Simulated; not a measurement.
**Al2O3 (R-3c): P_Al, q = −1**

Wanted: the geometry of P_Al at charge −1 in Al2O3 (R-3c), and the states that it brings. We take a cell of 80 host atoms with 1 Al taken out and 1 P put in.

Main program and level: unnamed code; plane-wave PAW DFT, PBEsol; relaxation and single points of a defect supercell at fixed charge in a uniform background.

### 1. The starting structure

The cell holds 80 atoms: 31 Al, 1 P and 48 O. Cell: a = 10.278 Å, b = 10.278 Å, c = 10.278 Å, α = 55.3°, β = 55.3°, γ = 55.3°. It derives from Al2O3 (space group R-3c). Nearest the centre at fractional (0.426, 0.426, 0.426): P2 at 0.00 Å, O49 at 1.86 Å, O20 at 1.86 Å, O26 at 1.86 Å, O47 at 1.97 Å, O25 at 1.97 Å, O18 at 1.97 Å, Al1 at 2.66 Å. The cell carries charge −1.

Coordinates:

```xyz
80
Lattice="4.7733 2.7559 8.6752 -4.7733 2.7559 8.6752 0.0000 -5.5117 8.6752" Properties=species:S:1:pos:R:3 pbc="T T T"
Al    0.0000    0.0000    8.4317
P     0.0000    0.0000   11.0876
Al    0.0000    0.0000    1.9253
Al    0.0000    0.0000    4.5811
O     0.9268   -1.3779    5.4220
O     1.6567    0.1137    7.5908
O    -1.6567   -0.1137    5.4220
O     0.7299    1.4916    5.4220
O    -0.7299   -1.4916    7.5908
O    -0.9268    1.3779    7.5908
Al    0.0000   -2.7559   12.7694
Al    0.0000   -2.7559   15.4252
Al    0.0000   -2.7559    6.2629
Al    0.0000   -2.7559    8.9188
O     0.9268   -4.1338    9.7597
O     1.6567   -2.6422   11.9285
O    -1.6567   -2.8696    9.7597
O     0.7299   -1.2642    9.7597
O    -0.7299   -4.2475   11.9285
O    -0.9268   -1.3779   11.9285
Al   -2.3867    1.3779   12.7694
Al   -2.3867    1.3779   15.4252
Al   -2.3867    1.3779    6.2629
Al   -2.3867    1.3779    8.9188
O    -1.4598    0.0000    9.7597
O    -0.7299    1.4916   11.9285
O    -4.0434    1.2642    9.7597
O    -1.6567    2.8696    9.7597
O    -3.1166   -0.1137   11.9285
O    -3.3135    2.7559   11.9285
Al   -2.3867   -1.3779   17.1070
Al   -2.3867   -1.3779   19.7628
Al   -2.3867   -1.3779   10.6005
Al   -2.3867   -1.3779   13.2564
O    -1.4598   -2.7559   14.0973
O    -0.7299   -1.2642   16.2661
O    -4.0434   -1.4916   14.0973
O    -1.6567    0.1137   14.0973
O    -3.1166   -2.8696   16.2661
O    -3.3135    0.0000   16.2661
Al    2.3867    1.3779   12.7694
Al    2.3867    1.3779   15.4252
Al    2.3867    1.3779    6.2629
Al    2.3867    1.3779    8.9188
O     3.3135    0.0000    9.7597
O     4.0434    1.4916   11.9285
O     0.7299    1.2642    9.7597
O     3.1166    2.8696    9.7597
O     1.6567   -0.1137   11.9285
O     1.4598    2.7559   11.9285
Al    2.3867   -1.3779   17.1070
Al    2.3867   -1.3779   19.7628
Al    2.3867   -1.3779   10.6005
Al    2.3867   -1.3779   13.2564
O     3.3135   -2.7559   14.0973
O     4.0434   -1.2642   16.2661
O     0.7299   -1.4916   14.0973
O     3.1166    0.1137   14.0973
O     1.6567   -2.8696   16.2661
O     1.4598    0.0000   16.2661
Al    0.0000    2.7559   17.1070
Al    0.0000    2.7559   19.7628
Al    0.0000    2.7559   10.6005
Al    0.0000    2.7559   13.2564
O     0.9268    1.3779   14.0973
O     1.6567    2.8696   16.2661
O    -1.6567    2.6422   14.0973
O     0.7299    4.2475   14.0973
O    -0.7299    1.2642   16.2661
O    -0.9268    4.1338   16.2661
Al    0.0000    0.0000   21.4446
Al    0.0000    0.0000   24.1004
Al    0.0000    0.0000   14.9382
Al    0.0000    0.0000   17.5940
O     0.9268   -1.3779   18.4349
O     1.6567    0.1137   20.6037
O    -1.6567   -0.1137   18.4349
O     0.7299    1.4916   18.4349
O    -0.7299   -1.4916   20.6037
O    -0.9268    1.3779   20.6037
```

Known beforehand: the electronic dielectric constant, (3.29, 3.29, 3.26), and the static one, (9.66, 9.66, 11.75), from a response run on this crystal (DFPT, PBEsol) at that run's own cell.

The cell's shortest repeat is 9.5 Å.

The total moment is held at 1 μB.

### 2. Geometry, PBEsol

Each atom starts 0.05 Å or so off its site in a random direction: a symmetric start keeps its symmetry, and would miss off-centre moves and Jahn–Teller distortions. Forces are taken at one point at (¼, ¼, ¼). The cell holds 1 electron more than the neutral one, with a uniform background that keeps it neutral on the whole. The electron count is odd, so at least one spin is unpaired; this run locks the moment at 1 μB.

Contents of qm1_M1.relax/input.yaml:

```yaml
crystal:
  lattice:
    - [2.38665266, 1.37793456, 4.33762254]
    - [-2.38665266, 1.37793456, 4.33762254]
    - [0.0, -2.75586912, 4.33762254]
  atoms:
    - { symbol: Al, position: [0.6479532, 0.6479532, 0.6479532] }
    - { symbol: Al, position: [0.8520468, 0.8520468, 0.8520468] }
    - { symbol: Al, position: [0.1479532, 0.1479532, 0.1479532] }
    - { symbol: Al, position: [0.3520468, 0.3520468, 0.3520468] }
    - { symbol: O, position: [0.44416831, 0.05583169, 0.75] }
    - { symbol: O, position: [0.94416831, 0.25, 0.55583169] }
    - { symbol: O, position: [0.05583169, 0.75, 0.44416831] }
    - { symbol: O, position: [0.75, 0.44416831, 0.05583169] }
    - { symbol: O, position: [0.25, 0.55583169, 0.94416831] }
    - { symbol: O, position: [0.55583169, 0.94416831, 0.25] }
  supercell: [2, 2, 2]
  defects: [{ substitution: { at: 1, symbol: P } }]
total_charge: -1
basis:
  ecutwfc: 420
  xc_grid: 2
hamiltonian:
  xc: pbesol
  pseudopotentials: { kind: paw, paw: { folder: soft_1 }, xc_functional: pbe }
kpoints:
  mp_grid: { grid: [1, 1, 1], shift: [0.25, 0.25, 0.25] }
magnetization:
  spin_polarized: true
  initial_magnetization: 1
  spin_locking: { lock_magnetization: hard }
scf:
  occupations: { method: fixed }
  max_iter: 80
output:
  forces: true
  charged_corrections: { epsilon: [3.29, 3.29, 3.26], static_epsilon: [9.66, 9.66, 11.75] }
relax:
  f_tol: 0.02
  max_steps: 80
  random_displacement: { amplitude: 0.05, seed: 5970 }
checkpoint:
  write: "../qm1_M1.relax.run"
  compress: false
  write_wavefunctions: true
  write_every: 100000
```

Command:

```console
dft run input.yaml --threads 4 --pin off --max-ram 7536MiB --backend cpu --events-out ev --progress --plain --runs-dir out
```

Numbers of over 12 decimals in the logs are rounded to 6 here.

What it wrote:

```text
[... repeated set-up lines and file paths are left out, and long positions are rounded to six places ...]
Engine: dft, aarch64-unknown-linux-gnu
Pseudopotentials: kind: paw
Pseudopotential: Al, paw, valence charge 3, recommended cutoff 420 eV (normal), soft_1/Al.paw
Pseudopotential: P, paw, valence charge 5, recommended cutoff 420 eV (normal), soft_1/P.paw
Pseudopotential: O, paw, valence charge 6, recommended cutoff 420 eV (normal), soft_1/O.paw
Functional definition: PBEsol
  exchange = pbesol_x
  correlation = pbesol_c
Crystal: 80 atoms, lattice volume = 684.717 Å³
Basis set: ecut = 420 eV, 13355 PW (Γ), exchange–correlation on 144×144×144 points (8 copies of the dense FFT grid, shifted against one another)
Bands: 274, of which v1, the nominal top of the filled ones, is band 194 counted from 1 (193 counted from 0)
Symmetry: 1 space group operations
k-points: 1
Non-local potential: Al, projectors of the file, l = 0: 2, l = 1: 2, l = 2: 1
Non-local potential: P, projectors of the file, l = 0: 2, l = 1: 2, l = 2: 1
Non-local potential: O, projectors of the file, l = 0: 2, l = 1: 2, l = 2: 1
PAW form: soft (Blöchl's): semilocal exchange-correlation on the pseudo side does not see the compensation charge
PAW frozen core: Al, regenerated for the run's functional, and the local potential with it (the file was generated under x = pbe(κ = 0.804, μ = 0.219515), c = pbe(β = 0.066725))
PAW frozen core: P, regenerated for the run's functional, and the local potential with it (the file was generated under x = pbe(κ = 0.804, μ = 0.219515), c = pbe(β = 0.066725))
PAW frozen core: O, regenerated for the run's functional, and the local potential with it (the file was generated under x = pbe(κ = 0.804, μ = 0.219515), c = pbe(β = 0.066725))
PAW one-centre angular grid: Al, 110 points (default); XC on 64 Gauss nodes
PAW one-centre angular grid: P, 110 points (default); XC on 64 Gauss nodes
PAW one-centre angular grid: O, 110 points (default); XC on 64 Gauss nodes
Initial density: superposition of atomic densities (chi_scale 0.1, normalization cell, long waves kept (reshape's long-wave potential 0.04 eV rms))
Starting moments: Σ|m| = 1 μB on 80 of 80 sites
Initial wavefunctions: pseudopotential atomic-orbital guess
Functional: x = pbesol(κ = 0.804, μ = 0.123457), c = pbesol(β = 0.046)
SCF iter   1: F=—  HF=-44046.154747 eV  |F-HF|=—  |Δ(HF+E_count)|=         —  Δρ=5.64e-2 (↑5.59e-2 ↓5.64e-2)  dr2=8.32e1  dr2_m=3.51e-3  M=1.000 μB ∫|m|=1.002 μB  β_m=0.30  ethr=3.10e-3  ⟨swp⟩=5.5  Hψ=1662  notcnv=0  defer=154
preconditioner: auto → Resta (q_TF=auto, 2.481 Å⁻¹)  ε∞=3.4  [insulator: Δε(μ)=1.228 eV  Ē_g=18.200 eV  n_scr=174 (ndim 8)  ℏωp=27.9 eV  f_vac=0.000  ε∞_Penn≈3.4]
spin=Collinear: Resta preconditioning applied to the charge; magnetization (m = ρ↑ − ρ↓) channel mixes plain (no charge-response kernel on spin).
SCF iter   2: F=—  HF=-44028.616250 eV  |F-HF|=—  |Δ(HF+E_count)|=    1.75e1  Δρ=2.79e-2 (↑2.73e-2 ↓2.79e-2)  dr2=2.09e1  dr2_m=1.89e-3  M=1.000 μB ∫|m|=1.003 μB  β_m=0.43  ethr=3.10e-3  ⟨swp⟩=3.0  Hψ=922  notcnv=0  defer=156
SCF iter   3: F=—  HF=-44023.131346 eV  |F-HF|=—  |Δ(HF+E_count)|=    5.48e0  Δρ=1.20e-2 (↑1.17e-2 ↓1.20e-2)  dr2=1.93e0  dr2_m=4.35e-4  M=1.000 μB ∫|m|=1.012 μB  β_m=0.69  ethr=3.10e-3  ⟨swp⟩=2.5  Hψ=823  notcnv=0  defer=154
SCF iter   4: F=—  HF=-44022.763045 eV  |F-HF|=—  |Δ(HF+E_count)|=   3.68e-1  Δρ=1.02e-3 (↑1.02e-3 ↓1.00e-3)  dr2=1.81e-2  dr2_m=1.11e-5  M=1.000 μB ∫|m|=1.023 μB  β_m=0.72  ethr=4.98e-4  ⟨swp⟩=3.5  Hψ=737  notcnv=0  defer=157
SCF iter   5: F=—  HF=-44022.767650 eV  |F-HF|=—  |Δ(HF+E_count)|=   4.60e-3  Δρ=4.63e-4 (↑4.59e-4 ↓4.63e-4)  dr2=3.96e-3  dr2_m=2.21e-6  M=1.000 μB ∫|m|=1.024 μB  β_m=0.71  ethr=4.67e-6  ⟨swp⟩=3.0  Hψ=790  notcnv=0  defer=157
SCF iter   6: F=—  HF=-44022.768510 eV  |F-HF|=—  |Δ(HF+E_count)|=   8.60e-4  Δρ=1.79e-4 (↑1.79e-4 ↓1.76e-4)  dr2=6.49e-4  dr2_m=4.50e-7  M=1.000 μB ∫|m|=1.024 μB  β_m=0.76  ethr=1.02e-6  ⟨swp⟩=2.0  Hψ=859  notcnv=0  defer=157
SCF iter   7: F=—  HF=-44022.768687 eV  |F-HF|=—  |Δ(HF+E_count)|=   1.77e-4  Δρ=5.98e-5 (↑5.98e-5 ↓5.84e-5)  dr2=8.48e-5  dr2_m=5.63e-8  M=1.000 μB ∫|m|=1.024 μB  β_m=0.76  ethr=1.68e-7  ⟨swp⟩=2.0  Hψ=703  notcnv=0  defer=157
SCF iter   8: F=—  HF=-44022.768705 eV  |F-HF|=—  |Δ(HF+E_count)|=   1.79e-5  Δρ=2.79e-5 (↑2.73e-5 ↓2.79e-5)  dr2=1.81e-5  dr2_m=4.62e-9  M=1.000 μB ∫|m|=1.024 μB  β_m=0.70  ethr=2.19e-8  ⟨swp⟩=2.0  Hψ=783  notcnv=0  defer=157
SCF iter   9: F=-44022.768704 eV  HF=-44022.768704 eV  |F-HF|=7.62e-8  |Δ(HF+E_count)|=   1.04e-6  Δρ=4.94e-6 (↑4.90e-6 ↓4.94e-6)  dr2=5.91e-7  dr2_m=3.00e-10  M=1.000 μB ∫|m|=1.024 μB  ethr=2.58e-9  ⟨swp⟩=4.0  Hψ=1237  notcnv=0
SCF 1 converged in 9 iterations: F = -44022.768704 eV  dr2 = 5.91e-7
  greatest PAW one-centre occupation: 0.938 electrons in one spin orbital (limit 2), on the P atom at site 1 (counted from 0), in its partial waves of l = 0
relax step   1: F+E_penalty+E_count = -44022.76870368 eV  Δ(F+E_penalty+E_count) = +0.000e0 eV  max|allowed force component| = 2.303e0 eV/Å  Δτ_max = 0.0000 Å  (9 SCF iters, dr2 threshold 1.00e-5 eV, accepted)
[... the SCF cycles and remarks between the steps are left out from here to the last step ...]
relax step   2: F+E_penalty+E_count = -44024.50851984 eV  Δ(F+E_penalty+E_count) = -1.740e0 eV  max|allowed force component| = 1.360e0 eV/Å  Δτ_max = 0.0729 Å  (5 SCF iters, dr2 threshold 1.00e-4 eV, accepted)
relax step   3: F+E_penalty+E_count = -44026.15582402 eV  Δ(F+E_penalty+E_count) = -1.647e0 eV  max|allowed force component| = 2.493e0 eV/Å  Δτ_max = 0.2000 Å  (8 SCF iters, dr2 threshold 1.00e-4 eV, accepted)
relax step   4: F+E_penalty+E_count = -44026.92037071 eV  Δ(F+E_penalty+E_count) = -7.645e-1 eV  max|allowed force component| = 1.170e0 eV/Å  Δτ_max = 0.1954 Å  (6 SCF iters, dr2 threshold 1.00e-4 eV, accepted)
relax step   5: F+E_penalty+E_count = -44026.95155362 eV  Δ(F+E_penalty+E_count) = -3.118e-2 eV  max|allowed force component| = 8.150e-1 eV/Å  Δτ_max = 0.0766 Å  (5 SCF iters, dr2 threshold 1.00e-4 eV, accepted)
relax step   6: F+E_penalty+E_count = -44027.11552117 eV  Δ(F+E_penalty+E_count) = -1.640e-1 eV  max|allowed force component| = 3.152e-1 eV/Å  Δτ_max = 0.1262 Å  (6 SCF iters, dr2 threshold 1.00e-4 eV, accepted)
relax step   7: F+E_penalty+E_count = -44027.15210726 eV  Δ(F+E_penalty+E_count) = -3.659e-2 eV  max|allowed force component| = 1.076e-1 eV/Å  Δτ_max = 0.0302 Å  (6 SCF iters, dr2 threshold 1.49e-5 eV, accepted)
relax step   8: F+E_penalty+E_count = -44027.15473536 eV  Δ(F+E_penalty+E_count) = -2.628e-3 eV  max|allowed force component| = 8.673e-2 eV/Å  Δτ_max = 0.0207 Å  (6 SCF iters, dr2 threshold 1.35e-6 eV, accepted)
relax step   9: F+E_penalty+E_count = -44027.15790860 eV  Δ(F+E_penalty+E_count) = -3.173e-3 eV  max|allowed force component| = 5.373e-3 eV/Å  Δτ_max = 0.0096 Å  (6 SCF iters, dr2 threshold 8.77e-7 eV, accepted)
iter 1 solved again at ethr=7.41e-12 eV; its pass at ethr=3.10e-3 eV (dr2=2.87e-8 eV) is discarded
SCF iter   1: F=—  HF=-44027.157909 eV  |F-HF|=—  |Δ(HF+E_count)|=         —  Δρ=1.42e-6 (↑1.42e-6 ↓1.37e-6)  dr2=2.85e-8  dr2_m=2.74e-9  M=1.000 μB ∫|m|=1.053 μB  β_m=0.30  ethr=7.41e-12  ⟨swp⟩=1.0  Hψ=1246  notcnv=0  defer=153
iter 2 did not close the SCF: its close was put off for a magnetic moment that had not settled (scf_convergence_deferred on its scf_iter line)
SCF iter   2: F=-44027.157909 eV  HF=-44027.157909 eV  |F-HF|=3.01e-9  |Δ(HF+E_count)|=   2.50e-9  Δρ=1.02e-6 (↑1.02e-6 ↓9.91e-7)  dr2=1.50e-8  dr2_m=1.67e-9  M=1.000 μB ∫|m|=1.053 μB  β_m=0.65  ethr=7.36e-12  ⟨swp⟩=2.5  Hψ=944  notcnv=0
SCF iter   3: F=-44027.157909 eV  HF=-44027.157909 eV  |F-HF|=6.11e-10  |Δ(HF+E_count)|=   5.73e-9  Δρ=3.09e-7 (↑3.09e-7 ↓3.09e-7)  dr2=1.89e-9  dr2_m=1.16e-10  M=1.000 μB ∫|m|=1.053 μB  ethr=3.88e-12  ⟨swp⟩=1.0  Hψ=1242  notcnv=0
SCF 10 converged in 3 iterations: F = -44027.157909 eV  dr2 = 1.89e-9
relax step  10: F+E_penalty+E_count = -44027.15790861 eV  Δ(F+E_penalty+E_count) = -6.752e-9 eV  max|allowed force component| = 5.369e-3 eV/Å  Δτ_max = 0.0000 Å  (3 SCF iters, accepted)
NSCF: frozen V_eff on 1 k-points
the band table was solved once a step of the walk had ended and its energy, with any forces and stress, was formed, with the checks that follow a solve (2869 applications of the Hamiltonian). They found nothing against the state; [...]
SCF converged after 3 iterations
Magnetization: 1.0000 μB (194.0000 up, 193.0000 down)
Absolute magnetization: 1.0577 μB (∫|ρ↑−ρ↓|, with the PAW one-centre terms)
Spin contamination: 0.0029 ħ² per cell (⟨S²⟩ above its minimum at these occupations)
Per-site moments (μB) at R_I (Å): [(-0.000267456, 0.774983), (0.256712, 0.784898), (5.683664034868191e-6, 0.765256), [... 77 left out ...]
Free energy (F): -44027.157909 eV
Harris-Foulkes:  -44027.157909 eV  (|F-HF|=6.11e-10)
Internal energy: -44027.157909 eV  (E = F + TS)
E sigma→0 (E₀):  -44027.157909 eV
Fermi energy:    11.315082 (↑ 11.315082, ↓ 10.000064) eV
--- Per-component energies (eV) ---
  E_band       = 487.582282
  E_kinetic    = 9160.886679
  E_local      = -15682.871519  (includes V_loc(G=0)·N_el)
  E_nonlocal   = 2859.116903
  E_hartree    = 5922.159375
  E_xc         = -4725.363068
  E_vxc        = -5459.737773  (∫ρ·V_xc dr)
  E_paw        = -22269.016878  (= ΣΔE_a)
  E_vpaw       = -2234.169164  (= ΣTr[D̂ρ^β])
  E_aug_tail   = 0.038058  (compensation charges beyond the density's cutoff)
  E_ewald      = -19294.440686
  E_core_change = 2.333227  (= ΣΔE_core)
  E_smearing   = -0.000000  (= −TS)
  E_closure    = 0.000000  (closes the sum)
  E_deformation_potential = -18.550047  (in the stress; not in F)
  Σ components = -44027.157909   (vs F -44027.157909, Δ=0.00e0)
--- Forces (eV/Å), atoms counted from 1 ---
  atom   1  Al    -0.00010835    -0.00036092     0.00536902
  atom   2  P      0.00068270     0.00038328    -0.00288377
  [... 15 atoms left out ...]
  atom  18  O      0.00059899     0.00095446    -0.00048565
  [... 1 atom left out ...]
  atom  20  O     -0.00176493     0.00190172     0.00022963
  [... 4 atoms left out ...]
  atom  25  O      0.00286886    -0.00329494    -0.00090417
  atom  26  O     -0.00122405     0.00385034     0.00182453
  [... 20 atoms left out ...]
  atom  47  O     -0.00145215    -0.00137215     0.00091971
  [... 1 atom left out ...]
  atom  49  O      0.00182625    -0.00152211     0.00332926
  [... 3 atoms left out ...]
  atom  53  Al    -0.00000336     0.00193997    -0.00061531
  [... 9 atoms left out ...]
  atom  63  Al    -0.00064108    -0.00052101    -0.00369530
  [... 17 atoms left out ...]
  max |Σ_I F_I| component: 1.42e-5 eV/Å
--- Charged-cell corrections in eV (Makov–Payne, q = -1.000 e, ε = [9.660, 9.660, 11.750]) ---
  F (periodic)     = -44027.157909  (uncorrected; the corrections below are reported, never added to it)
  E_corr1          = +0.228800  (monopole, q²α_M/2ε̄L, of the cell on which ε is isotropic)
  F Makov-Payne    = -44026.929109  (F + E_corr1; no measured alignment; for a localised charge, not one spread in a band: unchecked)
  no potential alignment in this run, which stands beside a crystal: run the host's input off dft write-host-input, and read the two finished runs by dft place-levels (neither reads a slab, a wire or a sheet, whose cell leaves a vacuum)
--- Band table (eV) ---
  k-point 0 ↑: bands = ["-11.6052", "-11.0680", "-10.7104", "-10.6705", [... 266 left out ...] "20.5908", "20.6302", "20.7080", "20.7092"]
  k-point 0 ↓: bands = ["-11.5936", "-11.0590", "-10.6960", "-10.6541", [... 266 left out ...] "20.6133", "20.6470", "20.7217", "20.7255"]
--- Relaxed structure (10 steps of the walk, 10 accepted, 0 SCFs on fresh bases) ---
  F+E_penalty+E_count = -44027.15790861 eV   max|allowed force component| = 5.369e-3 eV/Å
  atoms:
    - { symbol: Al, position: [0.331413, 0.331205, 0.331352] }
    - { symbol: P, position: [0.450307, 0.450006, 0.450245] }
    [... 15 atoms left out ...]
    - { symbol: O, position: [0.374608, 0.203992, 0.533710] }
    [... 1 atom left out ...]
    - { symbol: O, position: [0.254322, 0.471426, 0.650138] }
    [... 4 atoms left out ...]
    - { symbol: O, position: [0.204201, 0.533569, 0.374544] }
    - { symbol: O, position: [0.471781, 0.649770, 0.254355] }
    [... 20 atoms left out ...]
    - { symbol: O, position: [0.533778, 0.374396, 0.204137] }
    [... 1 atom left out ...]
    - { symbol: O, position: [0.649977, 0.254341, 0.471568] }
    [... 3 atoms left out ...]
    - { symbol: Al, position: [0.570423, 0.074787, 0.571217] }
    [... 9 atoms left out ...]
    - { symbol: Al, position: [0.571296, 0.570206, 0.074953] }
    [... 17 atoms left out ...]
```

Elapsed: 2.8 min, on 4 threads of Arm Neoverse V1, shared host; peak memory 2.3 GiB.

Step by step:

```tsv
step	energy less that of the first step (eV)	largest force component (eV/Å)
1	0.0000	2.3030
2	-1.7398	1.3605
3	-3.3871	2.4928
4	-4.1517	1.1701
5	-4.1828	0.8150
6	-4.3468	0.3152
7	-4.3834	0.1076
8	-4.3860	0.0867
9	-4.3892	0.0054
10	-4.3892	0.0054
```

The atoms that moved most (Å, from the sites as typed, ahead of the random displacement):

```tsv
atom	dx	dy	dz	length
P2	0.000	0.000	0.629	0.629
O20	-0.111	-0.205	0.008	0.233
O26	-0.121	0.198	0.008	0.232
O49	0.231	0.007	0.008	0.231
Al1	0.000	0.000	0.191	0.191
O47	0.030	0.114	-0.110	0.161
O25	-0.113	-0.031	-0.110	0.161
O18	0.083	-0.083	-0.110	0.161
```

The largest force component ends at 0.0054 eV/Å, within the tolerance of 0.02 eV/Å. The energy fell by 4.39 eV, counted from the randomly displaced start.

Neighbours of P2 at the end:

```tsv
atom	distance (Å)
O49	1.903
O26	1.904
O20	1.905
O18	2.597
O47	2.598
O25	2.598
O57	2.892
O65	2.893
O38	2.893
```

[end of part 1 of 2]

[Logs are printed without paths, hosts, clocks, repeated set-up lines and the standing remarks that a program may print on its own settings, such as how far it seeks lower states.]

[Hosts, paths, dates, database ids (printed as entryN), source tags and the programs' standing remarks are cut or masked in the printed files.]

[A defect's name tells the site on which it was built; relaxed atoms can leave that site.]

[For some hosts the program warned that the k-mesh of the response run may be too coarse for force constants and the static dielectric constant; such warnings are not shown here.]
